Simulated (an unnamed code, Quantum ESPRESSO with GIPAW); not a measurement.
# How well GIPAW (PBEsol) gives 19F shifts

The shieldings are calculated: GIPAW with PBEsol, plane-wave PAW files from pslibrary 1.0.0 recipes, without spin-orbit coupling and without the macroscopic shape term, which differs by a few ppm between crystals (Quantum ESPRESSO with GIPAW, a patched development version). 

Measured isotropic shifts (zero at CFCl3) beside calculated shieldings:

```
crystal  space group             site       geometry  measured δ (ppm)  σ_iso (ppm)                                       source
    TlF         Pbcm     bound to Tl5  atoms relaxed             -19.1        127.4                      arXiv:1609.03770 (2016)
   InF3         R-3c     bound to In2  atoms relaxed            -209.2        342.5                      arXiv:1609.03770 (2016)
   ScF3        Pm-3m     bound to Sc2       as given               -36         84.2                       arXiv:1105.1645 (2011)
   LaF3        P-3c1     bound to La4  atoms relaxed             -23.6         71.1                       arXiv:1105.1645 (2011)
   LaF3        P-3c1     bound to La3  atoms relaxed              25.3         10.3                       arXiv:1105.1645 (2011)
   LaF3        P-3c1     bound to La3  atoms relaxed              16.9         29.0                       arXiv:1105.1645 (2011)
    YF3         Pnma      bound to Y3  atoms relaxed             -68.1        164.9                       arXiv:1105.1645 (2011)
    YF3         Pnma      bound to Y3  atoms relaxed             -56.9        154.4                       arXiv:1105.1645 (2011)
 BaLiF3        Pm-3m  bound to Li2Ba4       as given             -98.2        219.6                       arXiv:1105.1645 (2011)
  K3YF6       P2_1/c     bound to YK3  atoms relaxed             -91.5        204.4  Dabachi et al., Dalton Trans. (2018) (2018)
  K3YF6       P2_1/c     bound to YK4  atoms relaxed             -87.5        195.1  Dabachi et al., Dalton Trans. (2018) (2018)
  K3YF6       P2_1/c     bound to YK3  atoms relaxed             -82.8        192.5  Dabachi et al., Dalton Trans. (2018) (2018)
   MgF2     P4_2/mnm     bound to Mg3  atoms relaxed            -197.3        348.6                       arXiv:1105.1645 (2011)
```

Q: Fit σ_iso against δ and judge the accuracy.

Least squares over all points gives σ = 61.3 − 1.451 δ. Shifts read back from the line scatter by 13 ppm r.m.s. over a range of 234 ppm. The misses (ppm): TlF -26.4, InF3 +15.5, ScF3 +20.3, LaF3 +16.9, LaF3 +9.8, LaF3 +5.3, YF3 -3.3, YF3 -7.2, BaLiF3 -10.9, K3YF6 -7.1, K3YF6 -4.7, K3YF6 -7.6, MgF2 -0.7. TlF, ScF3 and LaF3 are of another kind (F next to heavy atoms and F bound to cations with low empty d or f shells (Ca, Sc, Ti, La and kin; for O also their heavier kin), which semilocal functionals deshield too much). Without them σ = 83.8 − 1.292 δ, with a scatter of 5.3 ppm, and the points left out miss that line by -15, +36, +33, +32 and +25 ppm. The slope has a standard error of 0.05: over these points differences of shielding come out too large, though single compounds at the ends of the range weigh much in that.

Measured cost of this study's runs, whether or not they are used above (PBEsol), on shared hosts:

| program | run | formula | atoms | k-mesh | cutoff | hardware | runs | wall time |
| --- | --- | --- | --- | --- | --- | --- | --- | --- |
| unnamed code | SCF and fields at the nuclei | K3YF6; YF3; LaF3 | 16 to 24 | 4×3×2 to 3×3×4 | 420 eV | 8 threads of Arm Neoverse V2 | 3 | 2.1 to 3 s each |
| unnamed code | SCF and fields at the nuclei | BaLiF3 | 5 | 4×4×4 | 420 eV | 4 threads of Intel Xeon Platinum 8488C (Sapphire Rapids) | 1 | 0.92 s |
| unnamed code | SCF and fields at the nuclei | ScF3 | 4 | 4×4×4 | 420 eV | 4 threads of Arm Neoverse N1 | 1 | 1.2 s |
| unnamed code | SCF and fields at the nuclei | InF3 | 8 | 5×5×5 | 420 eV | 4 threads of Arm Neoverse V2 | 1 | 1.7 s |
| unnamed code | SCF and fields at the nuclei | TlF | 8 | 5×5×6 | 420 eV | 4 threads of Arm Neoverse V1 | 1 | 4.5 s |

Each time is that of one step. Some steps read the files of earlier runs, which need not all be listed here.

[Logs are printed without paths, hosts, clocks, repeated set-up lines and the standing remarks that a program may print on its own settings, such as how far it seeks lower states.]

[Hosts, paths, dates, database ids (printed as entryN), source tags and the programs' standing remarks are cut or masked in the printed files.]

[This study's Quantum ESPRESSO runs used a patched development version (8.0dev).]
